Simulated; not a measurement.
## The energy per atom of KVO3 (Pbcm)

Aim: the relaxed structure and energy per atom of KVO3 (Pbcm), a reference for formation energies.

Main program and level: unnamed code; plane-wave PAW DFT, PBEsol; relaxation of a reference phase for chemical potentials; PAW set soft_1.

## 1. Starting point

It takes space group Pbcm (No. 57, orthorhombic). The conventional cell has a = 5.197 Å, b = 10.658 Å, c = 5.655 Å, α = 90.00°, β = 90.00°, γ = 90.00°. K has 10 O at 2.70 to 3.44 Å and 1 V at 3.48 Å nearest. Nearest to V lie 4 O at 1.65 to 1.81 Å. Nearest to O lie 3 V at 1.65 to 3.44 Å and 4 K at 2.70 to 3.44 Å. Nearest to O lie 1 V at 1.66 Å and 4 K at 2.75 to 3.08 Å. Nearest to O lie 2 V at 1.81 Å and 2 K at 2.78 Å. Farther neighbours and most contacts between anions are not listed.

## 2. Reference phase

Cell and atoms are relaxed together, until forces and stress fall under their thresholds.

pbesol/input.yaml

```yaml
crystal:
  lattice:
    - [5.1974608, 0.0, 0.0]
    - [0.0, 10.658244, 0.0]
    - [0.0, 0.0, 5.6551566]
  atoms:
    - { symbol: K, position: [0.0590198, 0.89508124, 0.75] }
    - { symbol: K, position: [0.0590198, 0.60491876, 0.25] }
    - { symbol: K, position: [0.9409802, 0.10491876, 0.25] }
    - { symbol: K, position: [0.9409802, 0.39508124, 0.75] }
    - { symbol: V, position: [0.47609114, 0.1598839, 0.75] }
    - { symbol: V, position: [0.47609114, 0.3401161, 0.25] }
    - { symbol: V, position: [0.52390886, 0.8401161, 0.25] }
    - { symbol: V, position: [0.52390886, 0.6598839, 0.75] }
    - { symbol: O, position: [0.39327901, 0.51901741, 0.75] }
    - { symbol: O, position: [0.39327901, 0.98098259, 0.25] }
    - { symbol: O, position: [0.60672099, 0.48098259, 0.25] }
    - { symbol: O, position: [0.60672099, 0.01901741, 0.75] }
    - { symbol: O, position: [0.84283482, 0.64888153, 0.75] }
    - { symbol: O, position: [0.84283482, 0.85111847, 0.25] }
    - { symbol: O, position: [0.15716518, 0.35111847, 0.25] }
    - { symbol: O, position: [0.15716518, 0.14888153, 0.75] }
    - { symbol: O, position: [0.58806114, 0.25, 0.0] }
    - { symbol: O, position: [0.41193886, 0.75, 0.5] }
    - { symbol: O, position: [0.41193886, 0.75, 0.0] }
    - { symbol: O, position: [0.58806114, 0.25, 0.5] }
basis:
  ecutwfc: 420
  xc_grid: 2
hamiltonian:
  xc: pbesol
  pseudopotentials: { kind: paw, paw: { folder: soft_1 }, xc_functional: pbe }
kpoints:
  mp_grid: { grid: [5, 3, 5] }
scf:
  occupations: { method: fermi_dirac, width: 0.01 }
  max_iter: 150
output:
  forces: true
  stress: true
relax:
  f_tol: 0.01
  max_steps: 60
  cell: {}
checkpoint:
  write: "../pbesol.run"
  compress: false
  write_wavefunctions: false
  write_every: 100000
```

Command:

```sh
> dft run input.yaml --threads 4 --pin off --max-ram 7536MiB --backend cpu --events-out ev --progress --plain --runs-dir out
```

Numbers of over 12 decimals in the logs are rounded to 6 here.

What it wrote:

```text
[... repeated set-up lines and file paths are left out, and long positions are rounded to six places ...]
Engine: dft, aarch64-unknown-linux-gnu
Pseudopotentials: kind: paw
Pseudopotential: K, paw, valence charge 9, recommended cutoff 420 eV (normal), soft_1/K.paw
Pseudopotential: V, paw, valence charge 13, recommended cutoff 420 eV (normal), soft_1/V.paw
Pseudopotential: O, paw, valence charge 6, recommended cutoff 420 eV (normal), soft_1/O.paw
Functional definition: PBEsol
  exchange = pbesol_x
  correlation = pbesol_c
Crystal: 20 atoms, lattice volume = 313.272 Å³
Basis set: ecut = 420 eV, 6129 PW (Γ), exchange–correlation on 72×144×80 points (8 copies of the dense FFT grid, shifted against one another)
Bands: 100, of which v1, the nominal top of the filled ones, is band 80 counted from 1 (79 counted from 0)
Symmetry: 8 space group operations
Space group: Pbcm (ITA 57), of the structure as read, at distance tolerance 6.8e-5 Å
k-points: 18 of 75
Non-local potential: K, projectors of the file, l = 0: 3, l = 1: 2, l = 2: 2
Non-local potential: V, projectors of the file, l = 0: 3, l = 1: 2, l = 2: 3, l = 3: 1
Non-local potential: O, projectors of the file, l = 0: 2, l = 1: 2, l = 2: 1
PAW form: soft (Blöchl's): semilocal exchange-correlation on the pseudo side does not see the compensation charge
PAW frozen core: K, regenerated for the run's functional, and the local potential with it (the file was generated under x = pbe(κ = 0.804, μ = 0.219515), c = pbe(β = 0.066725))
PAW frozen core: V, regenerated for the run's functional, and the local potential with it (the file was generated under x = pbe(κ = 0.804, μ = 0.219515), c = pbe(β = 0.066725))
PAW frozen core: O, regenerated for the run's functional, and the local potential with it (the file was generated under x = pbe(κ = 0.804, μ = 0.219515), c = pbe(β = 0.066725))
PAW one-centre angular grid: K, 110 points (default); XC on 64 Gauss nodes
PAW one-centre angular grid: V, 590 points (default); XC on 64 Gauss nodes
PAW one-centre angular grid: O, 110 points (default); XC on 64 Gauss nodes
Initial density: superposition of atomic densities (chi_scale 0.1, normalization cell, long waves kept (reshape's long-wave potential 0.03 eV rms))
Initial wavefunctions: pseudopotential atomic-orbital guess
Functional: x = pbesol(κ = 0.804, μ = 0.123457), c = pbesol(β = 0.046)
SCF iter   1: F=—  HF=-24355.774769 eV  |F-HF|=—  |Δ(HF+E_count)|=         —  Δρ=6.81e-2  dr2=1.50e1  ethr=3.10e-3  ⟨swp⟩=5.8  Hψ=6052  notcnv=0  defer=21
preconditioner: auto → Resta (q_TF=auto, 2.439 Å⁻¹)  ε∞=5.0  [insulator: Δε(μ)=2.502 eV  Ē_g=11.422 eV  σ=0.010 eV  W_gap=1.00  n_scr=72 (ndim 8)  ℏωp=23.0 eV  f_vac=0.000  D(μ)=0.00/eV (n_scr^D=0)  ε∞_Penn≈5.0]
SCF iter   2: F=—  HF=-24353.113010 eV  |F-HF|=—  |Δ(HF+E_count)|=    2.66e0  Δρ=3.17e-2  dr2=3.82e0  ethr=3.10e-3  ⟨swp⟩=2.0  Hψ=3363  notcnv=0  defer=219
SCF iter   3: F=—  HF=-24352.236378 eV  |F-HF|=—  |Δ(HF+E_count)|=   8.77e-1  Δρ=6.81e-3  dr2=1.92e-1  ethr=2.39e-3  ⟨swp⟩=2.0  Hψ=2874  notcnv=0  defer=219
SCF iter   4: F=—  HF=-24352.247657 eV  |F-HF|=—  |Δ(HF+E_count)|=   1.13e-2  Δρ=2.45e-3  dr2=2.37e-2  ethr=1.20e-4  ⟨swp⟩=2.3  Hψ=2544  notcnv=0  defer=218
SCF iter   5: F=—  HF=-24352.251008 eV  |F-HF|=—  |Δ(HF+E_count)|=   3.35e-3  Δρ=6.21e-4  dr2=1.20e-3  ethr=1.48e-5  ⟨swp⟩=2.1  Hψ=2754  notcnv=0  defer=218
SCF iter   6: F=—  HF=-24352.251785 eV  |F-HF|=—  |Δ(HF+E_count)|=   7.77e-4  Δρ=2.35e-4  dr2=1.55e-4  ethr=7.51e-7  ⟨swp⟩=2.0  Hψ=2727  notcnv=0  defer=218
SCF iter   7: F=—  HF=-24352.251850 eV  |F-HF|=—  |Δ(HF+E_count)|=   6.54e-5  Δρ=5.76e-5  dr2=1.26e-5  ethr=9.66e-8  ⟨swp⟩=2.9  Hψ=2982  notcnv=0  defer=218
SCF iter   8: F=—  HF=-24352.251793 eV  |F-HF|=—  |Δ(HF+E_count)|=   5.70e-5  Δρ=1.69e-5  dr2=1.24e-6  ethr=7.90e-9  ⟨swp⟩=2.0  Hψ=2702  notcnv=0  defer=218
SCF iter   9: F=—  HF=-24352.251794 eV  |F-HF|=—  |Δ(HF+E_count)|=   8.19e-7  Δρ=5.85e-6  dr2=1.39e-7  ethr=7.73e-10  ⟨swp⟩=2.2  Hψ=2882  notcnv=0  defer=218
SCF iter  10: F=-24352.251794 eV  HF=-24352.251794 eV  |F-HF|=1.10e-9  |Δ(HF+E_count)|=   9.59e-8  Δρ=1.69e-6  dr2=7.55e-9  ethr=6.25e-11  ⟨swp⟩=3.9  Hψ=4817  notcnv=0
SCF 1 converged in 10 iterations: F = -24352.251794 eV  dr2 = 7.55e-9
  greatest PAW one-centre occupation: 1.000 electrons in one spin orbital (limit 2), on the V atom at site 7 (counted from 0), in its partial waves of l = 0
relax step   1: F+E_penalty+E_count = -24352.25179426 eV  Δ(F+E_penalty+E_count) = +0.000e0 eV  max|allowed force component| = 4.975e-1 eV/Å  Δτ_max = 0.0000 Å  P = -1.608 GPa  Ω = 313.272 Å³  (10 SCF iters, dr2 threshold 1.00e-7 eV, accepted)
[... the SCF cycles and remarks between the steps are left out from here to the last step ...]
relax step   2: F+E_penalty+E_count = -24352.27911581 eV  Δ(F+E_penalty+E_count) = -2.732e-2 eV  max|allowed force component| = 2.267e-1 eV/Å  Δτ_max = 0.0236 Å  P = -0.553 GPa  Ω = 312.191 Å³  energy of the carried Pulay correction = +2.255e-3 eV  (8 SCF iters, dr2 threshold 2.00e-6 eV, accepted)
relax step   3: F+E_penalty+E_count = -24352.28519775 eV  Δ(F+E_penalty+E_count) = -6.082e-3 eV  max|allowed force component| = 5.009e-2 eV/Å  Δτ_max = 0.0204 Å  P = +0.153 GPa  Ω = 312.017 Å³  energy of the carried Pulay correction = +2.618e-3 eV  (8 SCF iters, dr2 threshold 2.00e-6 eV, accepted)
relax step   4: F+E_penalty+E_count = -24352.28564687 eV  Δ(F+E_penalty+E_count) = -4.491e-4 eV  max|allowed force component| = 2.460e-2 eV/Å  Δτ_max = 0.0111 Å  P = +0.024 GPa  Ω = 312.256 Å³  energy of the carried Pulay correction = +2.118e-3 eV  (8 SCF iters, dr2 threshold 1.57e-7 eV, accepted)
relax step   5: F+E_penalty+E_count = -24352.28532732 eV  Δ(F+E_penalty+E_count) = +3.195e-4 eV  max|allowed force component| = 5.722e-3 eV/Å  Δτ_max = 0.0020 Å  P = -0.004 GPa  Ω = 312.429 Å³  energy of the carried Pulay correction = +1.757e-3 eV  (7 SCF iters, dr2 threshold 3.78e-8 eV, accepted)
Initial wavefunctions: pseudopotential atomic-orbital guess (no wavefunctions were taken with the density)
iter 1 solved again at ethr=1.86e-7 eV; its pass at ethr=3.10e-3 eV (dr2=2.98e-4 eV) is discarded
SCF iter   1: F=—  HF=-24352.283577 eV  |F-HF|=—  |Δ(HF+E_count)|=         —  Δρ=6.29e-5  dr2=4.42e-7  ethr=1.86e-7  ⟨swp⟩=3.9  Hψ=10709  notcnv=0
SCF iter   2: F=—  HF=-24352.283588 eV  |F-HF|=—  |Δ(HF+E_count)|=   1.05e-5  Δρ=3.21e-5  dr2=1.99e-7  ethr=2.76e-10  ⟨swp⟩=2.0  Hψ=3240  notcnv=0
SCF iter   3: F=—  HF=-24352.283624 eV  |F-HF|=—  |Δ(HF+E_count)|=   3.62e-5  Δρ=1.39e-5  dr2=2.93e-7  ethr=1.24e-10  ⟨swp⟩=2.0  Hψ=2700  notcnv=0
SCF iter   4: F=—  HF=-24352.283628 eV  |F-HF|=—  |Δ(HF+E_count)|=   4.32e-6  Δρ=1.10e-6  dr2=2.74e-9  ethr=1.24e-10  ⟨swp⟩=2.6  Hψ=2604  notcnv=0
SCF iter   5: F=—  HF=-24352.283628 eV  |F-HF|=—  |Δ(HF+E_count)|=   1.17e-8  Δρ=5.13e-7  dr2=7.36e-10  ethr=1.71e-12  ⟨swp⟩=2.1  Hψ=2823  notcnv=0
SCF iter   6: F=—  HF=-24352.283628 eV  |F-HF|=—  |Δ(HF+E_count)|=  3.20e-10  Δρ=2.24e-7  dr2=2.10e-10  ethr=1.00e-12  ⟨swp⟩=3.9  Hψ=4806  notcnv=0
SCF iter   7: F=-24352.283628 eV  HF=-24352.283628 eV  |F-HF|=5.09e-11  |Δ(HF+E_count)|=  1.93e-10  Δρ=2.08e-7  dr2=1.34e-10  ethr=1.00e-12  ⟨swp⟩=3.8  Hψ=4538  notcnv=0
SCF 6 converged in 7 iterations: F = -24352.283628 eV  dr2 = 1.34e-10
relax step   6: F+E_penalty+E_count = -24352.28362819 eV  Δ(F+E_penalty+E_count) = +1.699e-3 eV  max|allowed force component| = 5.741e-3 eV/Å  Δτ_max = 0.0000 Å  P = -0.011 GPa  Ω = 312.429 Å³  stress off target by 3.22e-2 GPa  SCF on the basis re-selected at this cell (its energy is not comparable with the rows above)  (7 SCF iters)
basis re-selected at this cell: Δ(F+E_penalty+E_count) = +1.699e-3 eV, ΔP = -0.008 GPa vs the last step (what re-selecting the basis moved, of the pressure what is left beyond the Pulay correction that the steps carried, after the strain that the cell walked [...]
SCF converged after 7 iterations
Free energy (F): -24352.283628 eV
Harris-Foulkes:  -24352.283628 eV  (|F-HF|=5.09e-11)
Internal energy: -24352.283628 eV  (E = F + TS)
E sigma→0 (E₀):  -24352.283628 eV
Fermi energy:    5.191761 eV
--- Per-component energies (eV) ---
  E_band       = -1801.784535
  E_kinetic    = 4202.831575
  E_local      = -14571.698056  (includes V_loc(G=0)·N_el)
  E_nonlocal   = 1009.147090
  E_hartree    = 5675.166915
  E_xc         = -1835.004226
  E_vxc        = -2317.971621  (∫ρ·V_xc dr)
  E_paw        = -9318.721649  (= ΣΔE_a)
  E_vpaw       = -1474.440074  (= ΣTr[D̂ρ^β])
  E_aug_tail   = 0.012825  (compensation charges beyond the density's cutoff)
  E_ewald      = -9515.471816
  E_core_change = 1.453713  (= ΣΔE_core)
  E_smearing   = -0.000000  (= −TS)
  E_closure    = -0.000000  (closes the sum)
  Σ components = -24352.283628   (vs F -24352.283628, Δ=0.00e0)
--- Forces (eV/Å), atoms counted from 1 ---
  atom   1  K     -0.00060930     0.00046224     0.00000000
  atom   2  K     -0.00060930    -0.00046224     0.00000000
  atom   3  K      0.00060930    -0.00046224    -0.00000000
  atom   4  K      0.00060930     0.00046224    -0.00000000
  atom   5  V      0.00574064    -0.00179859     0.00000000
  atom   6  V      0.00574064     0.00179859     0.00000000
  atom   7  V     -0.00574064     0.00179859    -0.00000000
  atom   8  V     -0.00574064    -0.00179859    -0.00000000
  atom   9  O      0.00333301     0.00142678     0.00000000
  atom  10  O      0.00333301    -0.00142678     0.00000000
  atom  11  O     -0.00333301    -0.00142678    -0.00000000
  atom  12  O     -0.00333301     0.00142678    -0.00000000
  atom  13  O     -0.00008742    -0.00051150    -0.00000000
  atom  14  O     -0.00008742     0.00051150    -0.00000000
  atom  15  O      0.00008742     0.00051150     0.00000000
  atom  16  O      0.00008742    -0.00051150     0.00000000
  atom  17  O     -0.00394684    -0.00000000    -0.00000000
  atom  18  O      0.00394684     0.00000000    -0.00000000
  atom  19  O      0.00394684     0.00000000     0.00000000
  atom  20  O     -0.00394684    -0.00000000     0.00000000
  max |Σ_I F_I| component: 2.60e-18 eV/Å
--- Stress (GPa, compression-positive) ---
       -0.032181      -0.000000       0.000000
       -0.000000      -0.011418      -0.000000
        0.000000      -0.000000       0.009366
  P = ⅓ Tr σ = -0.0114 GPa (-0.114 kbar)
--- Relaxed structure (5 steps of the walk, 5 accepted, 1 SCFs on fresh bases) ---
  F+E_penalty+E_count = -24352.28362819 eV   max|allowed force component| = 5.741e-3 eV/Å   (the final SCF, on the basis selected at the relaxed cell)
  cell:  # Å, volume = 312.4294 Å³
    - [5.181647, 0, 0]
    - [0, 10.636433, 2.1247962174027142e-19]
    - [0, 1.1273954088966243e-19, 5.668760]
  atoms:
    - { symbol: K, position: [0.062360, 0.895810, 0.75] }
    - { symbol: K, position: [0.062360, 0.604190, 0.25] }
    - { symbol: K, position: [0.937640, 0.104190, 0.25] }
    - { symbol: K, position: [0.937640, 0.395810, 0.75] }
    - { symbol: V, position: [0.476964, 0.160750, 0.75] }
    - { symbol: V, position: [0.476964, 0.339250, 0.25] }
    - { symbol: V, position: [0.523036, 0.839250, 0.25] }
    - { symbol: V, position: [0.523036, 0.660750, 0.75] }
    - { symbol: O, position: [0.392151, 0.520841, 0.75] }
    - { symbol: O, position: [0.392151, 0.979159, 0.25] }
    - { symbol: O, position: [0.607849, 0.479159, 0.25] }
    - { symbol: O, position: [0.607849, 0.020841, 0.75] }
    - { symbol: O, position: [0.840517, 0.648781, 0.75] }
    - { symbol: O, position: [0.840517, 0.851219, 0.25] }
    - { symbol: O, position: [0.159483, 0.351219, 0.25] }
    - { symbol: O, position: [0.159483, 0.148781, 0.75] }
    - { symbol: O, position: [0.588292, 0.250000, 0] }
    - { symbol: O, position: [0.411708, 0.75, 0.5] }
    - { symbol: O, position: [0.411708, 0.75, 0] }
    - { symbol: O, position: [0.588292, 0.250000, 0.5] }
```

Run time: 57 s. Hardware: 4 threads of Arm Neoverse V1, shared host; peak memory 1.2 GiB; 3.8 min of CPU time.

The steps of the relaxation:

| step | energy less that of the first step (eV) | largest force component (eV/Å) | pressure (GPa) | volume (Å³) |
| --- | --- | --- | --- | --- |
| 1 | 0.0000 | 0.4975 | -1.61 | 313.27 |
| 2 | -0.0273 | 0.2267 | -0.55 | 312.19 |
| 3 | -0.0334 | 0.0501 | 0.15 | 312.02 |
| 4 | -0.0339 | 0.0246 | 0.02 | 312.26 |
| 5 | -0.0335 | 0.0057 | 0.00 | 312.43 |
| 6* | -0.0318 | 0.0057 | -0.01 | 312.43 |

Relaxation steps marked * repeat the geometry before them on a plane-wave basis chosen anew for their cell, so energy and pressure can jump there.

The run keeps the 8 symmetry operations that it works with, so distortions that break them were not tested.

| conventional cell, symmetrised | before | after | change |
| --- | --- | --- | --- |
| a (Å) | 5.197 | 5.182 | -0.3 % |
| b (Å) | 10.658 | 10.636 | -0.2 % |
| c (Å) | 5.655 | 5.669 | +0.2 % |
| volume (Å³/atom) | 15.66 | 15.62 | -0.3 % |

The atoms that moved most (Å, as changes of fractional coordinates times the final cell):

| atom | dx | dy | dz | length |
| --- | --- | --- | --- | --- |
| O9 | -0.006 | 0.019 | 0.000 | 0.020 |
| O12 | 0.006 | 0.019 | 0.000 | 0.020 |
| O11 | 0.006 | -0.019 | 0.000 | 0.020 |
| O10 | -0.006 | -0.019 | 0.000 | 0.020 |
| K4 | -0.017 | 0.008 | 0.000 | 0.019 |
| K3 | -0.017 | -0.008 | 0.000 | 0.019 |
| K2 | 0.017 | -0.008 | 0.000 | 0.019 |
| K1 | 0.017 | 0.008 | 0.000 | 0.019 |

Final coordinates:

```
K V O
1.0
     5.18165    0.00000    0.00000
     0.00000   10.63643    0.00000
     0.00000    0.00000    5.66876
K V O
4 4 12
Direct
  0.06236 0.89581 0.75000
  0.06236 0.60419 0.25000
  0.93764 0.10419 0.25000
  0.93764 0.39581 0.75000
  0.47696 0.16075 0.75000
  0.47696 0.33925 0.25000
  0.52304 0.83925 0.25000
  0.52304 0.66075 0.75000
  0.39215 0.52084 0.75000
  0.39215 0.97916 0.25000
  0.60785 0.47916 0.25000
  0.60785 0.02084 0.75000
  0.84052 0.64878 0.75000
  0.84052 0.85122 0.25000
  0.15948 0.35122 0.25000
  0.15948 0.14878 0.75000
  0.58829 0.25000 0.00000
  0.41171 0.75000 0.50000
  0.41171 0.75000 0.00000
  0.58829 0.25000 0.50000
```

This step gave:

| Item | Value |
| --- | --- |
| energy per atom on the program's zero | -1217.6142 eV |

The relaxation ends with a largest force component of 0.0057 eV/Å and a pressure of -0.01 GPa.

## 3. Outcome

```
formation energy from K (bcc), V (bcc) and O (O2 molecule) : -2.374 eV/atom
volume per atom, start and end                             : 15.66 and 15.62 Å³
cell vectors at the end, lengths                           : 5.182, 10.636, 5.669 Å
```

The cell shrank by 0.3 % in volume. First to last step the energy falls by 0.032 eV, across changes of basis; the largest move, 0.020 Å, is that of O9 and 3 other atoms alike. The energy per atom is on the program's own zero and has a meaning only in differences between runs alike.

[Logs are printed without paths, hosts, clocks, repeated set-up lines and the standing remarks that a program may print on its own settings, such as how far it seeks lower states.]

[Elemental Th, Pa, Ac and Ra were run at their measured lattice, without relaxation.]

[Hosts, paths, dates, database ids (printed as entryN), source tags and the programs' standing remarks are cut or masked in the printed files.]
